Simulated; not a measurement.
The crystal is YF3 (Pnma).

```yaml
crystal:
  lattice:
    - [6.35370, 0.00000, 0.00000]
    - [0.00000, 6.85450, 0.00000]
    - [0.00000, 0.00000, 4.39530]
  atoms:
    - { symbol: Y, position: [0.36730, 0.25000, 0.05910] }
    - { symbol: Y, position: [0.13270, 0.75000, 0.55910] }
    - { symbol: Y, position: [0.86730, 0.25000, 0.44090] }
    - { symbol: Y, position: [0.63270, 0.75000, 0.94090] }
    - { symbol: F, position: [0.52270, 0.25000, 0.59100] }
    - { symbol: F, position: [0.97730, 0.75000, 0.09100] }
    - { symbol: F, position: [0.02270, 0.25000, 0.90900] }
    - { symbol: F, position: [0.47730, 0.75000, 0.40900] }
    - { symbol: F, position: [0.16520, 0.06430, 0.37550] }
    - { symbol: F, position: [0.33480, 0.93570, 0.87550] }
    - { symbol: F, position: [0.66520, 0.43570, 0.12450] }
    - { symbol: F, position: [0.83480, 0.56430, 0.62450] }
    - { symbol: F, position: [0.83480, 0.93570, 0.62450] }
    - { symbol: F, position: [0.66520, 0.06430, 0.12450] }
    - { symbol: F, position: [0.33480, 0.56430, 0.87550] }
    - { symbol: F, position: [0.16520, 0.43570, 0.37550] }
```

The cell and positions come from the Crystallography Open Database and are kept as given unless a step says otherwise. PAW set soft_2, made with PBE.

Gaps computed with an electronic-structure code without a self-energy: PBE 7.89 eV, PBE+SOC 7.89 eV, r2SCAN 8.66 eV, HSE06 10.24 eV and PBE0 11.02 eV.

Q: Estimate the G0W0@PBE gap with 2×2×4 mesh, 798 empty bands, screening to 150 eV, default PAW files.

About 11.24 eV: on its mesh the run moves the gap from 7.89 eV by +3.35 eV. A band edge moves to another state on the way. Among the scalar-relativistic levels given, PBE0 is nearest (−0.22 eV). Bands and cutoff are finite, so the gap is not at the basis limit. The miss can reach some tenths of an eV and take either sign; the mesh is an error of its own. The 2×2×4 mesh is coarse for this cell (its supercell is 13 Å along the shortest edge). The RPA ε∞ on it, from the PBE start, is 2.54, 2.59 and 2.67; such meshes misread the long-range screening, most where the gap is narrow. The many-body steps are scalar-relativistic: spin-orbit coupling is not in them.

Wall times in the study that this comes from, which may hold more runs than are used here (YF3, 16 atoms), all on 1 × NVIDIA H100 80GB HBM3 (shared by up to 3 runs) with 3 threads of AMD EPYC 7R13 (Zen 3), shared host:

| run | level | k-mesh | cutoff | empty bands | screening cutoff | frequencies | wall time |
| --- | --- | --- | --- | --- | --- | --- | --- |
| SCF and bands | PBE | 4×4×6 | 420 eV | – | – | – | 6.4 s |
| G0W0 | PBE | 2×2×4 | 420 eV | 798 | 150 eV | contour deformation | 23 s |
| SCF and bands | HSE06 | 2×2×4 | 420 eV | – | – | – | 43 s |
| SCF and bands | r2SCAN | 4×4×6 | 500 eV | – | – | – | 6 s |
| SCF and bands | PBE, spin-orbit | 4×4×6 | 420 eV | – | – | – | 9.7 s |
| SCF and bands | PBE0 | 2×2×4 | 420 eV | – | – | – | 28 s |

[Paths, hosts, dates, memory and timing lines, banners, echoed tables and standing remarks are left out of the program output.]

[Logs are printed without paths, hosts, clocks, repeated set-up lines and the standing remarks that a program may print on its own settings, such as how far it seeks lower states.]

[Runs of the session that timed out or met a known fault of the program may be left out.]

[Cells called generated may have been cut or substituted from an entry of the Crystallography Open Database or the Materials Project.]

[Hosts, paths, dates, database ids (printed as entryN), source tags and the programs' standing remarks are cut or masked in the printed files.]
